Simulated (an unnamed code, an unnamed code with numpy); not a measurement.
**Carriers in Ta2O5**

How do electrons and holes move in Ta2O5? Find the band edges, their curvature and the transport coefficients against doping.

Calculated with the unnamed code; DFT PBEsol, scalar-relativistic, plane waves, PAW; PAW set soft_1.

Most raw output is cut from this account.

**1. The structure**

The structure is monoclinic, space group C2 (No. 5). The conventional cell has a = 8.837 Å, b = 6.654 Å, c = 6.110 Å, α = 90.00°, β = 133.12°, γ = 90.00°. Nearest to Ta lie 5 O at 1.87 to 2.08 Å. Nearest to O lie 2 Ta at 1.93 Å. O has 2 Ta at 1.90 to 1.94 Å nearest. Nearest to O lie 2 Ta at 1.87 to 2.08 Å. Farther neighbours and most contacts between anions are not listed.

**2. A first look on a coarse mesh**

A cheap first run: it tells metal from semiconductor and sets the mesh and the occupations of what follows.

input.yaml reads:

```yaml
crystal:
  lattice:
    - [4.418622, -3.326762, 0.0]
    - [4.418622, 3.326762, 0.0]
    - [-4.175894, 0.0, 4.459733]
  atoms:
    - { symbol: Ta, position: [0.231933, 0.205266, 0.119088] }
    - { symbol: Ta, position: [0.794734, 0.768067, 0.880912] }
    - { symbol: O, position: [0.54314, 0.45686, 0.5] }
    - { symbol: O, position: [0.497217, 0.983163, 0.968889] }
    - { symbol: O, position: [0.917923, 0.892786, 0.726311] }
    - { symbol: O, position: [0.107214, 0.082077, 0.273689] }
    - { symbol: O, position: [0.016837, 0.502783, 0.031111] }
kpoints:
  mp_grid: { grid: [4, 4, 4] }
hamiltonian:
  xc: pbesol
  pseudopotentials: { kind: paw, paw: { folder: soft_1 }, xc_functional: pbe }
scf:
  occupations: { method: gaussian, width: 0.1 }
output:
  forces: true
  stress: true
  eigenvalues: true
basis:
  ecutwfc: 600.0
```

Command:

```bash
> dft run input.yaml --threads 4 --pin off --max-ram 16384MiB --backend cpu --events-out ev --progress --plain --runs-dir out
```

Elapsed: 4.4 s, on 4 threads of Arm Neoverse V1, shared host; peak memory 0.53 GiB; 17 s of CPU time.

This step gave:

```yaml
free_energy: -22425.5269 eV
pressure: -4.520 GPa
energy_per_atom: -3203.6467 eV
volume_per_atom: 18.73 Å³/atom
vbm_k: 0, 0, 0
cbm_k: -0.5, -0.5, -0.5
gap_on_the_ground_state_mesh: 3.296 eV
direct_gap_on_the_ground_state_mesh: 3.433 eV
```

Force by atom:

```tsv
atom	x (eV/Å)	y (eV/Å)	z (eV/Å)	size
Ta1	-0.211	0.013	0.044	0.216
Ta2	0.211	0.013	-0.044	0.216
O3	0.000	0.197	0.000	0.197
O4	-0.023	-0.095	0.124	0.158
O5	-0.316	-0.016	0.510	0.601
O6	0.316	-0.016	-0.510	0.601
O7	0.023	-0.095	-0.124	0.158
```

The cell starts stretched (-4.5 GPa), and the mesh shows a gap of 3.30 eV.

**3. Relaxing the structure**

Band edges move by tens of meV for each per cent of volume, so cell and ions are relaxed before anything is read from the bands.

Changes to input.yaml since step 2:

```diff
@@ -19,3 +19,3 @@
 scf:
-  occupations: { method: gaussian, width: 0.1 }
+  occupations: { method: gaussian, width: 0.02 }
 output:
@@ -26 +26,6 @@
   ecutwfc: 600.0
+relax:
+  adjacent_minimum: "off"
+  f_tol: 0.005
+  max_steps: 80
+  cell: { stress_tol: 0.05 }
```

Wall time 33 s (4 threads); peak memory 0.59 GiB.

Step by step:

```tsv
step	energy less that of the first step (eV)	largest force component (eV/Å)	pressure (GPa)	volume (Å³)
1	0.0000	0.5104	-4.52	131.11
2	-0.0563	0.2360	0.44	126.66
3	-0.0615	0.1619	0.35	127.17
4	-0.0648	0.0732	0.08	127.08
5	-0.0808	0.0926	-0.06	125.67
6	-0.0817	0.0106	0.00	125.52
7	-0.0817	0.0006	0.00	125.48
8*	-0.0814	0.0007	0.00	125.48
```

Relaxation steps marked * repeat the geometry before them on a plane-wave basis chosen anew for their cell, so energy and pressure can jump there.

The run keeps the 2 symmetry operations that it works with, so distortions that break them were not tested.

```tsv
cell as run	before	after	change
a (Å)	5.531	5.436	-1.7 %
b (Å)	5.531	5.436	-1.7 %
c (Å)	6.110	5.830	-4.6 %
α (°)	123.10	121.38	-1.4 %
β (°)	123.10	121.38	-1.4 %
γ (°)	73.95	76.07	+2.9 %
volume (Å³/atom)	18.73	17.93	-4.3 %
```

The atoms that moved most (Å, as changes of fractional coordinates times the final cell):

```tsv
atom	dx	dy	dz	length
O3	0.000	0.184	0.000	0.184
O7	0.039	-0.057	-0.135	0.151
O4	-0.039	-0.057	0.135	0.151
O5	0.055	-0.020	-0.019	0.061
O6	-0.055	-0.020	0.019	0.061
Ta1	0.003	-0.015	0.001	0.015
Ta2	-0.003	-0.015	-0.001	0.015
```

Final coordinates:

```cif
data_structure
_symmetry_space_group_name_H-M 'P 1'
_symmetry_Int_Tables_number 1
_cell_length_a 5.4364
_cell_length_b 5.4364
_cell_length_c 5.8298
_cell_angle_alpha 121.377
_cell_angle_beta 121.377
_cell_angle_gamma 76.069
_cell_volume 125.48
loop_
_atom_site_label
_atom_site_type_symbol
_atom_site_fract_x
_atom_site_fract_y
_atom_site_fract_z
_atom_site_occupancy
Ta1 Ta 0.23452 0.20340 0.11923 1
Ta2 Ta 0.79660 0.76548 0.88077 1
O3 O 0.51567 0.48433 0.50000 1
O4 O 0.51550 0.98442 0.99988 1
O5 O 0.92515 0.89403 0.72166 1
O6 O 0.10597 0.07485 0.27834 1
O7 O 0.01558 0.48450 0.00012 1
```

This step gave:

| Property | Result |
| --- | --- |
| free energy | -22425.6083 eV |
| pressure | -0.002215 GPa |
| energy per atom | -3203.6583 eV |
| volume per atom | 17.93 Å³/atom |
| gap on the ground-state mesh | 3.237 eV |
| direct gap on the ground-state mesh | 3.391 eV |

The relaxation ends with a largest force component of 6.8e-4 eV/Å and a pressure of 0.00 GPa.

**4. Tight relaxation**

The runs that follow take small differences, which need a base closer to rest than an ordinary relaxation gives.

input.yaml, the sections that differ from step 3:

```yaml
crystal:
  lattice:
    - [4.2808910003, -3.3495811676, 0.0949886987]
    - [4.2808910003, 3.3495811676, 0.0949886987]
    - [-3.9498564957, 0.0, 4.2878130745]
  atoms:
    - { symbol: Ta, position: [0.2345224817, 0.2033982403, 0.1192270176] }
    - { symbol: Ta, position: [0.7966017597, 0.7654775183, 0.8807729824] }
    - { symbol: O, position: [0.5156742795, 0.4843257205, 0.5] }
    - { symbol: O, position: [0.5155034576, 0.9844165785, 0.9998807464] }
    - { symbol: O, position: [0.9251457581, 0.8940331581, 0.721663457] }
    - { symbol: O, position: [0.1059668419, 0.0748542419, 0.278336543] }
    - { symbol: O, position: [0.0155834215, 0.4844965424, 0.0001192536] }
scf:
  occupations: { method: fixed }
relax:
  adjacent_minimum: "off"
  f_tol: 0.001
  max_steps: 60
  cell: { stress_tol: 0.01 }
# kpoints, hamiltonian, output, basis: as in step 3
```

Elapsed: 9.5 s, on 4 threads; peak memory 0.56 GiB.

Little changed from the start: no atom moved by 0.005 Å and no cell edge by 0.1 %.

This step gave:

```yaml
pressure: -0.002218 GPa
```

**5. Bands over the whole zone**

Transport needs the bands over the whole zone. They are solved at fixed density on 6×6×8 points, with empty bands.

input.yaml, the sections that differ from step 4:

```yaml
kpoints:
  mp_grid: { grid: [4, 4, 4] }
  band_path:
    path:
      - [[0.0, 0.0, 0.0], [0.0, 0.0, 0.5], [-0.25786273, 0.25786273, 0.5]]
      - [[-0.74213727, -0.25786273, 0.5], [-0.5, -0.5, 0.5], [0.0, 0.0, 0.0], [-0.5, 0.5, 0.0]]
      - [[-0.5, 0.0, 0.5], [0.0, 0.0, 0.0], [-0.5, 0.0, 0.0]]
    npoints: 8
scf:
  occupations: { method: gaussian, width: 0.01 }
  n_extra_bands: 13
output:
  eigenvalues: true
  boltztrap: { nscf_kmesh: [6, 6, 8] }
checkpoint:
  read: start.run
  write: ck
  compress: false
  write_wavefunctions: false
  write_every: 100000
# crystal, hamiltonian, basis: as in step 4
# relax: removed
```

Wall time 23 s (4 threads); peak memory 0.73 GiB.

Numbers from this step:

- free energy: -22425.6085 eV
- energy per atom: -3203.6584 eV

The electronic bands at the labelled points (eV, zero at the Fermi level of the run; v1 is the highest filled band, c1 the lowest empty one):

```tsv
point	v4	v3	v2	v1	c1	c2	c3	c4
Γ	-2.48	-2.31	-1.78	-1.62	1.95	2.09	3.41	3.60
halfway	-2.59	-2.44	-2.14	-2.04	2.29	2.54	3.47	3.75
A	-2.68	-2.58	-2.29	-2.18	2.46	3.15	3.36	3.77
halfway	-2.64	-2.47	-2.24	-2.19	2.79	3.05	3.44	3.62
I2	-2.62	-2.33	-2.11	-2.01	2.49	2.80	3.64	4.32
jump to I	-2.62	-2.33	-2.11	-2.01	2.49	2.80	3.64	4.32
halfway	-2.64	-2.21	-1.96	-1.83	1.89	2.61	3.88	4.14
M2	-2.73	-2.12	-1.89	-1.77	1.62	2.53	3.69	3.93
halfway	-2.58	-2.21	-2.14	-1.76	1.88	2.51	3.41	3.70
Γ	-2.48	-2.31	-1.78	-1.62	1.95	2.09	3.41	3.60
halfway	-2.96	-2.15	-2.08	-1.79	2.66	3.02	4.10	4.50
Y	-2.99	-2.80	-1.87	-1.79	3.18	3.21	3.87	3.87
jump to L2	-2.61	-2.25	-1.95	-1.80	2.32	3.45	3.81	4.68
halfway	-2.62	-2.36	-1.86	-1.78	2.22	2.61	3.97	4.11
Γ	-2.48	-2.31	-1.78	-1.62	1.95	2.09	3.41	3.60
halfway	-2.52	-2.32	-2.14	-1.84	2.21	2.64	3.61	4.02
V2	-2.72	-2.33	-2.27	-1.92	2.24	3.36	3.56	4.18
```

The path shows an indirect gap of 3.24 eV (valence top at Γ, conduction bottom at M2). The least direct gap is 3.39 eV.

**6. Effective masses**

The curvature is taken from levels at small steps around each extremum, in 13 directions and at two step lengths.

input.yaml, the sections that differ from step 5:

```yaml
kpoints:
  mp_grid: { grid: [4, 4, 4] }
output:
  eigenvalues: true
  eigenstates:
    kpoints:
      - [-0.5, -0.5, -0.5]
      - [-0.4945494, -0.4945494, -0.505029113]
      - [-0.504264819, -0.495735181, -0.5]
      - [-0.499879057, -0.499879057, -0.494540587]
      - [-0.499161527, -0.493130161, -0.50355612]
      - [-0.493130161, -0.499161527, -0.50355612]
      - [-0.496060324, -0.496060324, -0.499695732]
      - [-0.496231364, -0.496231364, -0.507416508]
      [... 151 more points cut here ...]
# crystal, hamiltonian, scf, basis, checkpoint: as in step 5
```

Run time: 32 s. Hardware: 4 threads; peak memory 0.94 GiB; 2.1 min of CPU time.

Numbers from this step:

| Property | Result |
| --- | --- |
| gap | 3.237 eV |
| least direct gap at the extrema | 3.391 eV |

Principal masses from central differences at 0.008 and 0.03 1/Å; none where several bands meet, where no mass tensor could be fitted or where the gap at the point is too small for a parabola. Band extrema:

```tsv
band	point	k1	k2	k3	valleys in the zone	degeneracy	E - E_VBM (eV)	direct gap there (eV)	m1 (m_e)	m2 (m_e)	m3 (m_e)	DOS mass of one valley (m_e)	conductivity mass (m_e)	non-parabolicity (1/eV)
conduction	M_2	-0.5	-0.5	-0.5	1	1	3.237	3.391	0.527	0.682	1.34	0.783	0.729	-
valence	Γ	0	0	0	1	1	0	3.563	0.794	1.6	2.01	1.37	1.26	-
valence	M_2	-0.5	-0.5	-0.5	1	1	-0.1538	3.391	0.717	3.13	5.34	2.29	1.58	-
```

Cartesian directions of the cell. Directional masses, by row:

```tsv
band	point	branch from the edge	offset from the edge (eV)	m along 100 (m_e)	m along 010 (m_e)	m along 001 (m_e)	m along 110 (m_e)	m along 101 (m_e)	m along 011 (m_e)	m along 111 (m_e)
conduction	M_2	1	0	1.12	0.681	0.57	0.847	0.585	0.622	0.616
valence	Γ	1	0	2	1.59	0.795	1.78	1.2	1.06	1.31
valence	M_2	1	0	5.26	3.06	0.719	3.85	1.43	1.18	1.77
valence	M_2	2	0.1151	1.2	2.29	0.731	1.58	0.526	1.09	0.706
```

Band alignment, in eV, zero at the valence-band maximum:

```tsv
	energy (eV)
conduction M_2	3.24
valence Γ	0.00
valence M_2	-0.15
valence M_2	-0.27
```

The refined gap is 3.237 eV, within a few meV of the value on the ground-state mesh. Spin–orbit coupling is left out, and with these heavy atoms it can move the edges and change the masses.

**7. Boltzmann transport at constant relaxation time**

Boltzmann transport with one relaxation time: doping only moves the chemical potential, and τ drops out of the Seebeck and Hall coefficients.

This step: DFT PBEsol, scalar-relativistic, plane waves, PAW; PAW set soft_1 (unnamed code with numpy post-processing).

This step gave:

* hole density-of-states mass at 300 K: 1.61 m_e, all valleys
* electron density-of-states mass at 300 K: 0.789 m_e, all valleys; rough where light
* gap used: 3.237 eV

Rigid bands, constant relaxation time; rows that the mesh does not resolve are left out. Transport, by row, the first 40 of 47 rows:

```tsv
T (K)	doping (cm^-3, + holes)	mu - E_VBM (eV)	S x (uV/K)	S y (uV/K)	S z (uV/K)	sigma/tau x (1/(Ω m s))	sigma/tau y (1/(Ω m s))	sigma/tau z (1/(Ω m s))	kappa_e/tau x (W/(m K s))	kappa_e/tau y (W/(m K s))	kappa_e/tau z (W/(m K s))	S² sigma/tau x (W/(m K² s))	S² sigma/tau y (W/(m K² s))	S² sigma/tau z (W/(m K² s))	R_H, B along z (cm³/C)	Lorenz number (1e-8 V²/K²)	conductivity mass (m_e)	minority/majority carriers	mean S with tau ~ 1/DOS (uV/K)
300	-1.00e21	3.577	-12.3	-44.4	-44	1.01e19	2.91e19	3.56e19	7.05e13	2.13e14	2.56e14	1.52e9	5.73e10	6.89e10	-0.00568	2.4	1.13	4.20e-62	0.9
300	-3.00e20	3.417	-51.4	-59.7	-62	5.08e18	1.01e19	1.22e19	3.36e13	7.12e13	8.63e13	1.34e10	3.59e10	4.70e10	-0.0209	2.33	0.927	6.80e-59	-26.4
300	-1.00e20	3.325	-101.8	-105.3	-108.5	1.97e18	3.75e18	4.38e18	1.22e13	2.41e13	2.85e13	2.04e10	4.15e10	5.15e10	-0.0627	2.14	0.838	7.20e-57	-66
300	-1.00e19	3.227	-265.5	-267.4	-270.5	2.16e17	4.07e17	4.60e17	1.20e12	2.31e12	2.69e12	1.52e10	2.91e10	3.37e10	-0.629	1.91	0.78	3.10e-54	-215.6
300	-3.00e18	3.192	-365.7	-367.7	-370.6	6.52e16	1.23e17	1.39e17	3.57e11	6.87e11	8.00e11	8.72e9	1.67e10	1.91e10	-2.1	1.88	0.775	4.00e-53	-314.1
300	-1.00e18	3.163	-459.3	-461.3	-464.2	2.18e16	4.12e16	4.64e16	1.19e11	2.29e11	2.66e11	4.60e9	8.76e9	9.99e9	-6.29	1.87	0.773	3.70e-52	-407.2
300	-1.00e17	3.103	-657.3	-659.2	-662.1	2.18e15	4.12e15	4.64e15	1.19e10	2.28e10	2.66e10	9.43e8	1.79e9	2.04e9	-62.9	1.87	0.772	3.80e-50	-604.9
300	1.00e17	0.1613	782	746.6	764.4	1.10e15	1.33e15	3.18e15	1.08e10	7.45e9	2.31e10	6.76e8	7.41e8	1.86e9	60.5	2.46	1.51	3.80e-50	688.1
300	1.00e18	0.1016	583.9	548.4	566.2	1.10e16	1.33e16	3.18e16	1.09e11	7.45e10	2.32e11	3.77e9	3.99e9	1.02e10	6.05	2.46	1.51	3.80e-52	489.9
300	3.00e18	0.0729	489.9	454.1	472.1	3.31e16	3.98e16	9.52e16	3.27e11	2.24e11	6.96e11	7.95e9	8.20e9	2.12e10	2.02	2.47	1.51	4.10e-53	395.6
300	1.00e19	0.0406	388.7	351.9	370.2	1.10e17	1.32e17	3.16e17	1.10e12	7.47e11	2.33e12	1.66e10	1.63e10	4.33e10	0.604	2.5	1.52	3.60e-54	293.4
300	3.00e19	0.0091	301.2	261.3	280.8	3.28e17	3.87e17	9.36e17	3.38e12	2.25e12	7.08e12	2.97e10	2.64e10	7.38e10	0.2	2.57	1.54	3.50e-55	202.7
300	1.00e20	-0.0316	222.1	171.5	194.6	1.07e18	1.20e18	3.00e18	1.20e13	7.56e12	2.42e13	5.27e10	3.53e10	1.13e11	0.0589	2.77	1.61	2.20e-56	110.9
300	3.00e20	-0.0794	187.5	112.9	140	3.14e18	2.93e18	8.17e18	3.64e13	2.17e13	6.92e13	1.11e11	3.74e10	1.60e11	0.0182	2.98	1.78	1.10e-57	40.8
300	1.00e21	-0.1376	168.6	94.9	104.3	1.16e19	6.15e18	2.34e19	8.23e13	5.38e13	1.58e14	3.31e11	5.54e10	2.55e11	0.0044	2.38	2.05	3.60e-59	-7.8
600	-1.00e21	3.561	-38.1	-80.4	-80.6	9.50e18	2.83e19	3.42e19	1.27e14	3.98e14	4.83e14	1.38e10	1.83e11	2.23e11	-0.00582	2.33	1.17	3.40e-31	-8.6
600	-3.00e20	3.398	-94.4	-120.5	-123	4.55e18	9.71e18	1.18e19	5.03e13	1.36e14	1.62e14	4.05e10	1.41e11	1.78e11	-0.021	2.23	0.974	2.60e-29	-56.6
600	-1.00e20	3.296	-168.1	-184.6	-188.4	1.76e18	3.50e18	4.16e18	1.82e13	4.51e13	5.34e13	4.96e10	1.19e11	1.48e11	-0.0634	2.06	0.897	5.70e-28	-123.2
600	-3.00e19	3.214	-262.1	-275.3	-279.5	5.57e17	1.09e18	1.28e18	5.57e12	1.33e13	1.58e13	3.82e10	8.27e10	1.00e11	-0.212	1.97	0.866	9.10e-27	-212.8
600	-1.00e19	3.152	-353.6	-365.9	-370.2	1.89e17	3.68e17	4.30e17	1.87e12	4.42e12	5.22e12	2.36e10	4.93e10	5.90e10	-0.635	1.94	0.856	9.20e-26	-302.7
600	-3.00e18	3.087	-456.2	-468.2	-472.6	5.69e16	1.11e17	1.30e17	5.60e11	1.32e12	1.56e12	1.18e10	2.43e10	2.89e10	-2.12	1.93	0.853	1.10e-24	-404.7
600	-1.00e18	3.03	-550.5	-562.4	-566.8	1.90e16	3.70e16	4.32e16	1.87e11	4.40e11	5.21e11	5.76e9	1.17e10	1.39e10	-6.35	1.93	0.852	9.70e-24	-498.9
600	-1.00e17	2.911	-748.8	-760.7	-765	1.90e15	3.71e15	4.32e15	1.87e10	4.40e10	5.20e10	1.07e9	2.14e9	2.53e9	-63.5	1.93	0.851	9.70e-22	-697.1
600	1.00e17	0.4089	981.4	918.9	925	1.11e15	7.33e14	2.30e15	1.49e10	1.10e10	2.69e10	1.07e9	6.19e8	1.97e9	50.1	2.13	2.04	9.70e-22	810.8
600	1.00e18	0.2898	783.1	720.6	726.6	1.11e16	7.33e15	2.30e16	1.49e11	1.10e11	2.69e11	6.81e9	3.81e9	1.21e10	5.01	2.12	2.04	9.70e-24	612.4
600	3.00e18	0.2329	688.5	626.2	632.1	3.33e16	2.20e16	6.90e16	4.47e11	3.30e11	8.07e11	1.58e10	8.61e9	2.76e10	1.67	2.12	2.04	1.10e-24	517.9
600	1.00e19	0.1704	585.3	523.1	528.9	1.11e17	7.29e16	2.30e17	1.48e12	1.10e12	2.68e12	3.81e10	2.00e10	6.42e10	0.5	2.12	2.04	9.60e-26	414.6
600	3.00e19	0.1129	492	430.6	435.6	3.33e17	2.16e17	6.85e17	4.40e12	3.26e12	7.95e12	8.07e10	4.01e10	1.30e11	0.166	2.11	2.05	1.10e-26	321.3
600	1.00e20	0.0484	392.8	333.8	336.6	1.11e18	6.96e17	2.25e18	1.41e13	1.06e13	2.56e13	1.72e11	7.75e10	2.54e11	0.0489	2.07	2.09	9.10e-28	222.2
600	3.00e20	-0.0138	308.3	256.4	253.4	3.35e18	1.91e18	6.48e18	3.87e13	2.92e13	7.05e13	3.18e11	1.26e11	4.16e11	0.0156	1.96	2.16	9.10e-29	139.4
600	1.00e21	-0.0891	223.9	193.4	176.4	1.13e19	5.26e18	1.98e19	1.06e14	7.72e13	1.92e14	5.64e11	1.97e11	6.15e11	0.00427	1.72	2.33	6.40e-30	69.6
900	-1.00e21	3.534	-71.2	-113.2	-118	8.73e18	2.67e19	3.24e19	1.70e14	5.23e14	6.74e14	4.42e10	3.42e11	4.51e11	-0.00615	2.24	1.25	1.30e-20	-25.6
900	-3.00e20	3.363	-134.6	-173.1	-176.9	3.88e18	9.14e18	1.11e19	6.02e13	1.84e14	2.25e14	7.02e10	2.74e11	3.46e11	-0.0214	2.16	1.05	4.00e-19	-89.4
900	-1.00e20	3.246	-215.3	-247.6	-251.8	1.48e18	3.24e18	3.88e18	2.12e13	6.32e13	7.63e13	6.86e10	1.98e11	2.46e11	-0.0646	2.08	0.984	5.40e-18	-167.3
900	-3.00e19	3.139	-313.5	-343	-347.5	4.67e17	9.96e17	1.19e18	6.49e12	1.91e13	2.29e13	4.59e10	1.17e11	1.43e11	-0.216	2.03	0.957	7.10e-17	-263.8
900	-1.00e19	3.05	-406.5	-435.2	-439.7	1.58e17	3.35e17	3.98e17	2.18e12	6.36e12	7.65e12	2.61e10	6.34e10	7.70e10	-0.648	2.02	0.949	6.70e-16	-356.1
900	-3.00e18	2.955	-509.7	-538	-542.6	4.76e16	1.01e17	1.20e17	6.54e11	1.91e12	2.29e12	1.24e10	2.91e10	3.53e10	-2.16	2.01	0.946	7.60e-15	-459
900	-1.00e18	2.87	-604.2	-632.4	-637	1.59e16	3.36e16	4.00e16	2.18e11	6.36e11	7.65e11	5.80e9	1.34e10	1.62e10	-6.48	2.01	0.945	6.90e-14	-553.5
900	-1.00e17	2.691	-802.5	-830.7	-835.4	1.59e15	3.36e15	4.00e15	2.18e10	6.36e10	7.65e10	1.02e9	2.32e9	2.79e9	-64.8	2.01	0.945	6.90e-12	-751.8
900	1.00e17	0.698	1044	1020	1002	1.03e15	5.17e14	1.78e15	1.16e10	8.94e9	2.04e10	1.12e9	5.38e8	1.79e9	44.2	1.37	2.54	6.90e-12	900.2
```

Mean of the diagonal. Table of Seebeck coefficient by p-type doping:

```tsv
p-type doping (cm^-3)	300 K (μV/K)	600 K (μV/K)	900 K (μV/K)
1.0e17	764	942	1022
1.0e18	566	743	824
3.0e18	472	649	729
1.0e19	370	546	625
3.0e19	281	453	531
1.0e20	196	354	429
3.0e20	147	273	338
1.0e21	123	198	245
```

The density of states has structure finer than the step of the table below, so its rows give means over 0.2 eV, whole bins alone (the curve runs from -1.5 to 4.7 eV). Peaks (eV: height): -1.46: 7.46, -1.02: 14.1, -0.66: 11.3, 3.94: 4.49.

The density of states by energy, zero at the valence-band maximum; means over each step:

```tsv
energy (eV)	density of states (states/eV/cell)
-1.4	6.54
-1.2	5.63
-1.0	8.63
-0.8	5.83
-0.6	10.0
-0.4	7.55
-0.2	5.72
0.0	0.191
0.2	0
0.4	0
0.6	0
0.8	0
1.0	0
1.2	0
1.4	0
1.6	0
1.8	0
2.0	0
2.2	0
2.4	0
2.6	0
2.8	0
3.0	0
3.2	0.0332
3.4	0.323
3.6	0.916
3.8	2.28
4.0	3.45
4.2	3.37
4.4	3.12
4.6	2.24
```

Settings: bands on 6×6×8 points, 507 star functions (5 a point), sums on 40×40×40; no shift of the gap.

The thermal density-of-states mass of electrons, 0.79 mₑ, agrees with 0.78 mₑ from the curvature and the valley count.

**8. Outcome**

```yaml
gap: 3.237 eV, indirect
valence_band_maximum: Γ
conduction_band_minimum: M2
electron_masses_m: 0.527, 0.682, 1.34
hole_masses_m: 0.794, 1.6, 2.01
seebeck_coefficient_at_300_k_n_type_1e19_cm_minus3_x_y_z: -266, -267, -270 µV/K
seebeck_coefficient_at_300_k_p_type_1e19_cm_minus3_x_y_z: 389, 352, 370 µV/K
```

In words: Ta2O5 has an indirect gap of 3.24 eV at this level, from Γ to M2, with conductivity masses of 0.73 mₑ (from the curvature) for electrons and 1.3 mₑ for holes. The conduction valley is anisotropic: its heaviest mass is 2.5 times its lightest. At 1e20 cm⁻³ and 300 K the power factor over τ is larger for holes, by a factor of 1.8; equal relaxation times are assumed, which favours heavy bands. Between 1e17 and 1e18 cm⁻³ the Seebeck coefficient of holes falls by 198 µV/K, the (k/e) ln 10 = 198 µV/K a decade of a non-degenerate gas. At 300 K and 1e18 cm⁻³ the holes give a Lorenz number of 2.46e-8 V²/K², against 1.86e-8 for one parabolic band: non-parabolic or further bands raise it, and so does an edge that the interpolation resolves poorly, so the value is rough. Semilocal functionals usually give gaps that are too small, and light masses that are too light along with them. Spin–orbit coupling is left out, which can shift and split bands of the heavier elements. The PAW files were made for PBE, whichever functional acts on the valence electrons. The relaxation ended in space group C2/m.

[Launcher and loader lines and one remark on files are left out of these logs.]

[Logs are printed without paths, hosts, clocks, repeated set-up lines and the standing remarks that a program may print on its own settings, such as how far it seeks lower states.]

[Hosts, paths, dates, database ids (printed as entryN), source tags and the programs' standing remarks are cut or masked in the printed files.]
